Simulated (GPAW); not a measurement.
# Ag3SI (Pm-3m): the S K absorption edge, part 2 of 2

Aim: the near-edge shape at the S K edge of Ag3SI (Pm-3m), and what the core hole does to it.

GPAW 26.7.0; X-ray absorption from dipole matrix elements to empty bands, plane-wave PAW LDA.

So far. Step 5 (Spectrum with FCH, S atom 5): The hole costs E(hole) − E(ground) = 2468.75 eV, and the lowest empty level of the hole cell on the spectrum's mesh lies at 5.11 eV, which puts the zero at 2473.86 eV. One term is added: -16.82 eV, since the hole is spin-paired here and a spin-polarised one costs that much less in the free atom (computed apart). The photon energy is then 2457.04 eV.

### 8. Spectrum with FCH, S atom 5

A smaller cell brings the holes closer; here they are 4.9 Å apart.

Changed against the first core-hole run: supercell atoms from 10 to 5.

Contents of xas.py:

```python
import numpy as np
from ase import Atoms
from ase.parallel import parprint, paropen
from gpaw import GPAW, PW, FermiDirac, Mixer, MixerDif, setup_paths
from gpaw.test import gen
setup_paths.insert(0, '.')
gen('S', name='fch1s', xcname='LDA', corehole=(1, 0, 1), write_xml=True)
from gpaw.mpi import world
world.barrier()

atoms = Atoms('IAg3S',
    cell=[[4.89, 0, 0],
     [0, 4.89, 0],
     [0, 0, 4.89]],
    scaled_positions=[[0, 0, 0],
     [0.5, 0, 0.5],
     [0, 0.5, 0.5],
     [0.5, 0.5, 0],
     [0.5, 0.5, 0.5]],
    pbc=True)
atoms.calc = calc = GPAW(legacy_gpaw=True, mode=PW(430, force_complex_dtype=True), xc='LDA', setups={4: 'fch1s'},
    kpts={'size': (4, 4, 4), 'gamma': True}, occupations=FermiDirac(0.02),
    charge=0, mixer=Mixer(0.1, 5, 50), maxiter=150,
    convergence={'density': 0.0001, 'eigenstates': 1e-6}, txt='scf.txt')
energy = atoms.get_potential_energy() + calc.get_reference_energy()
ef = calc.get_fermi_level()
out = dict(energy=energy, fermi=ef, forces=atoms.get_forces().tolist())
parprint(f'all-electron energy {energy:.4f} eV, Fermi level {ef:.4f} eV')
ev = np.array([[calc.get_eigenvalues(k, s) for k in range(len(calc.get_ibz_k_points()))] for s in range(calc.get_number_of_spins())])
out['homo'], out['lumo'], out['counts'] = ev[ev < ef].max(), ev[ev > ef].min(), sorted(set((ev < ef).sum((0, 2)).tolist()))
out['filled'] = (ev[:, 0] < ef).sum(1).tolist()

from ase.units import Ha
from gpaw.xas import dipole_matrix_elements
nb = int(calc.get_number_of_electrons() / 2) + 73
top, nb = nb, nb + 8 + nb // 12
nscf = calc.fixed_density(kpts={'size': (5, 5, 5), 'gamma': True}, nbands=nb,
    convergence={'bands': top, 'eigenstates': 1e-5}, maxiter=60, txt='nscf.txt')
cell = atoms.cell.array
ops = [cell.T @ U.T @ np.linalg.inv(cell.T) for U in nscf.wfs.kd.symmetry.op_scc]
filled = [32]  # bands filled in the ground state, by spin
E = np.arange(-6, 34, 0.1)
fwhm = np.interp(E, [4, 25], [0.9, 3.5])
Y, X, zero, highest = 0, 0, 1e9, 1e9
for spin in range(nscf.get_number_of_spins()):
    wfs = nscf.wfs
    A = dipole_matrix_elements(wfs.setups[4])
    eps = np.zeros((wfs.kd.nibzkpts, nb))
    d = np.zeros((3, A.shape[1], wfs.kd.nibzkpts, nb), complex)
    for kpt in wfs.kpt_u:
        if kpt.s == spin and 4 in kpt.P_ani:
            eps[kpt.k] = kpt.eps_n * Ha
            d[:, :, kpt.k] = (kpt.weight * wfs.nspins / 2) ** 0.5 * np.inner(A, kpt.P_ani[4])
    world.sum(eps)
    world.sum(d)
    T = np.einsum('amkn,bmkn->abkn', d, d.conj()).real
    T = sum(np.einsum('ai,ijkn,bj->abkn', R, T, R) for R in ops) / len(ops)
    empty = np.ones_like(eps, bool) & (np.arange(nb) >= filled[spin])
    zero, highest = min(zero, eps[empty].min()), min(highest, eps[:, top - 1].min())
    lines = [(eps, T, empty)] if spin == 0 else lines + [(eps, T, empty)]
for eps, T, empty in lines:
    f = np.einsum('aakn->akn', T).reshape(3, -1)
    x = eps.ravel() - zero
    w = np.interp(x, E, fwhm) / 2.35482
    g = np.exp(-0.5 * ((E[:, None] - x) / w) ** 2) / (w * (2 * np.pi) ** 0.5)
    Y = Y + (f * empty.ravel()) @ g.T
    X = X + (f * ~empty.ravel()) @ g.T
out.update(E=E.round(2).tolist(), xas=Y.tolist(), xes=X.tolist(), zero=zero, valid=highest - zero, nk=len(eps), nb=nb)
for i in range(0, len(E), 10):
    parprint(f'{E[i]:7.2f}', *(f'{v:10.3e}' for v in Y[:, i]))
import json
with paropen('out.json', 'w') as f:
    json.dump(out, f)
```

Run with:

```
$ OMP_NUM_THREADS=1 mpirun -n 4 gpaw python xas.py
```

It took 20 s on 4 MPI ranks of Arm Neoverse V2, shared host; peak memory 0.21 GiB.

```tsv
E (eV)	first run	this run
-2.0	0.00	0.00
-1.0	0.00	0.00
0.0	0.01	0.00
1.0	0.15	0.16
2.0	0.90	0.61
3.0	1.92	1.94
4.0	2.49	2.56
5.0	2.27	1.57
6.0	0.53	0.87
7.0	0.77	0.94
8.0	0.91	1.11
9.0	0.90	0.88
10.0	1.00	0.92
11.0	0.93	0.92
12.0	1.04	1.18
13.0	1.22	1.37
14.0	1.11	1.11
15.0	0.85	0.82
16.0	0.60	0.66
17.0	0.56	0.59
18.0	0.64	0.63
19.0	0.74	0.73
20.0	0.82	0.82
21.0	0.88	0.88
22.0	0.92	0.90
23.0	0.92	0.90
24.0	0.91	0.90
25.0	0.88	0.91
26.0	0.84	0.88
27.0	0.81	0.83
28.0	0.80	0.79
29.0	0.85	0.82
30.0	0.91	0.91
31.0	0.96	0.98
32.0	1.02	1.02
```

Against the first run the r.m.s. difference is 18 %. The highest intensity below 16 eV goes from 4.6 eV (2.58) to 3.7 eV (2.77).

The photon energy of the zero moves by -0.41 eV.

### 9. With and without the hole

Both curves are counted from their own zero, so only the shift of weight within the empty states shows.

```tsv
E (eV)	no hole	FCH
-2.0	0.00	0.00
-1.0	0.00	0.00
0.0	0.01	0.01
1.0	0.28	0.15
2.0	1.15	0.90
3.0	1.08	1.92
4.0	2.41	2.49
5.0	2.37	2.27
6.0	0.68	0.53
7.0	0.96	0.77
8.0	1.09	0.91
9.0	0.83	0.90
10.0	0.88	1.00
11.0	0.91	0.93
12.0	1.24	1.04
13.0	1.28	1.22
14.0	1.04	1.11
15.0	0.82	0.85
16.0	0.67	0.60
17.0	0.60	0.56
18.0	0.63	0.64
19.0	0.69	0.74
20.0	0.74	0.82
21.0	0.80	0.88
22.0	0.82	0.92
23.0	0.83	0.92
24.0	0.84	0.91
25.0	0.81	0.88
26.0	0.75	0.84
27.0	0.70	0.81
28.0	0.69	0.80
29.0	0.73	0.85
30.0	0.80	0.91
31.0	0.84	0.96
32.0	0.88	1.02
```

With each curve scaled to its own mean, the area from −2 to 6 eV with the hole is 8.0 against 7.6, and the centre of weight from −1 to 20 eV moves by -0.1 eV (first and strongest maxima below 20 eV: 2.3 eV (1.22), 4.6 eV (2.89) and 12.5 eV (1.33) without the hole, 4.6 eV (2.58), 10.1 eV (1.00) and 13.1 eV (1.22) with it); the shape changes all the same, by 19 % r.m.s.

### 10. Outcome

```
absorber and edge                               : S K, atom 5 of the ground-state input (counted from 1)
surroundings                                    : 6 Ag at 2.44 Å (octahedral, site symmetry m-3m)
highest intensity below 16 eV                   : 4.6 eV above the zero, height 2.58
photon energy of the zero, with the added terms : 2457.0 eV (raw 2473.9 eV; LDA puts this hole about 9 eV below PBE, itself good to a few eV)
```

The S K edge of atom 5, with 6 Ag at 2.44 Å (octahedral, site symmetry m-3m), has its highest intensity of the first 16 eV at 4.6 eV above the zero, near 2462 eV in photon energy (LDA puts this hole about 9 eV below PBE, itself good to a few eV), 2.6 times the mean level of the first 20 eV (Gaussian full width 0.9 eV up to 4 eV, rising linearly to 3.5 eV at 25 eV). With each curve scaled to its own mean, the area from −2 to 6 eV with the hole is 8.0 against 7.6, and the centre of weight from −1 to 20 eV moves by -0.1 eV (first and strongest maxima below 20 eV: 2.3 eV (1.22), 4.6 eV (2.89) and 12.5 eV (1.33) without the hole, 4.6 eV (2.58), 10.1 eV (1.00) and 13.1 eV (1.22) with it); the shape changes all the same, by 19 % r.m.s. The neutral-cell energy with a spin-polarised hole lies +1.1 eV from the charged-cell zero, a gap made of the charged-cell error and of where the added electron settles. Changing the supercell atoms from 10 to 5 alters the shape by 18 % r.m.s., a modest effect on the whole. The mesh is coarse (0.26 Å⁻¹ between points), so small maxima may be mesh ripples. The structure is a published determination, not relaxed.

[Logs are printed without paths, hosts, clocks, repeated set-up lines and the standing remarks that a program may print on its own settings, such as how far it seeks lower states.]

[Hosts, paths, dates, database ids (printed as entryN), source tags and the programs' standing remarks are cut or masked in the printed files.]

[Lists of maxima count a maximum above −3 eV only where it reaches 4 % of the highest in the window and stands out from its surroundings by 2 % of it (1.5 % where it reaches 55 %); shoulders and weaker maxima are passed over, and of the rest the first, up to two pre-edge ones and the few strongest are named.]
